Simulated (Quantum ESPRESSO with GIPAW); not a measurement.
# 19F lines in one cell of Ca5Cd3F16: counting Cd neighbours

One ordered cell of 24 atoms, built on the structure of CaF2, with part of the sites taken by another element. Each F has 4 neighbours, n of them Cd and the rest Ca. The table gives each site's shielding less the mean over all F atoms of the cell; the macroscopic shape term cancels in that difference. The pure end compounds are not shown. GIPAW with PBEsol and plane-wave PAW files from pslibrary 1.0.0 recipes (Ca spn, F n, Cd n), cutoffs 55 and 638 Ry, a 2×2×2 mesh in every shielding run (Quantum ESPRESSO with GIPAW, a patched development version), without spin-orbit coupling. Atoms and cell are relaxed in pw.x beforehand, with a lower density cutoff. The cell was built from an entry of the Crystallography Open Database, taken as a prototype, and need not be a stable phase.

The cell as used in the shielding run:

```xyz
24
Lattice="0.0000 5.4001 5.4001 5.4001 0.0000 5.4001 5.4033 5.4033 -0.0032" Properties=species:S:1:pos:R:3 pbc="T T T"
Ca    2.7016    2.7016   -0.0016
Ca    2.7000    0.0000    2.7000
Ca    5.4017    2.7016    2.6984
Ca    2.7016    5.4017    2.6984
Ca    5.4017    5.4017    5.3985
F     4.0500    4.0514    4.0488
F     6.7534    6.7535    4.0467
F     6.7514    4.0514    6.7502
F     9.4531    6.7530    6.7472
F     4.0503    6.7504    6.7498
F     6.7534    9.4534    6.7467
F     6.7514    6.7500    9.4488
F     9.4535    9.4534    9.4468
F     1.3498    1.3499    1.3501
F     4.0519    4.0533    1.3481
F     4.0499    1.3499    4.0503
F     6.7530    4.0530    4.0472
F     1.3503    4.0503    4.0498
F     4.0519    6.7520    4.0468
F     4.0499    4.0498    6.7502
F     6.7534    6.7520    6.7482
Cd    0.0000    0.0000    0.0000
Cd    0.0000    2.7000    2.7000
Cd    2.7000    2.7000    5.4001
```

```tsv
atom	like atoms	mean bond (Å)	n	σ_iso − mean, F (ppm)
10	2	2.339	0	-30.9
6	6	2.339	1	?
7	6	2.339	2	10.7
9	2	2.339	3	36.6
```

**Task.** Fit σ_iso − mean, F against x, the number n of Cd neighbours; judge whether a straight line is enough, and predict the withheld row (x = 1).

1. The 3 known rows give Σx = 5, Σy = 16.4, Σx² = 13 and Σxy = 131.2.

2. Slope b = (nΣxy − ΣxΣy)/(nΣx² − (Σx)²) = 22.257 and intercept a = (Σy − bΣx)/n = -31.6286 ppm.

3. Residuals y − a − bx, in the order of the table: +0.7, -2.2, +1.5 ppm; r.m.s. 1.6 ppm, R² = 0.997. The line accounts for 100 % of the variance, with no residual over a tenth of the range, so it is enough for an estimate.

4. At x = 1, inside the fitted range, the line gives -9.4 ppm.

5. The run gives -12.6 ppm. The line misses by +3.2 ppm; that is 2.1 times the r.m.s. of the fit.

On the line each Cd in place of Ca raises the shielding by 22 ppm within this cell. As a check without any fit, the differences weighted by the numbers of like atoms sum to zero, which fixes the withheld value up to rounding. Semilocal functionals tend to put the empty d states of Ca too low, which overstates the deshielding of F next to it.

Measured cost of this study's runs, whether or not they are used above (PBEsol, Ca5Cd3F16, 24 atoms, k-mesh 2×2×2, cutoff 55 Ry), all on 4 MPI ranks of Arm Neoverse V1, shared host:

| program | run | wall time |
| --- | --- | --- |
| Quantum ESPRESSO's pw.x | cell relaxation | 11 min |
| Quantum ESPRESSO's pw.x | SCF | 3.3 min |
| Quantum ESPRESSO's gipaw.x | NMR shieldings | 38 min |

Each time is that of one step. Some steps read the files of earlier runs, which need not all be listed here.

[Logs are printed without paths, hosts, clocks, repeated set-up lines and the standing remarks that a program may print on its own settings, such as how far it seeks lower states.]

[Hosts, paths, dates, database ids (printed as entryN), source tags and the programs' standing remarks are cut or masked in the printed files.]

[This study's Quantum ESPRESSO runs used a patched development version (8.0dev).]
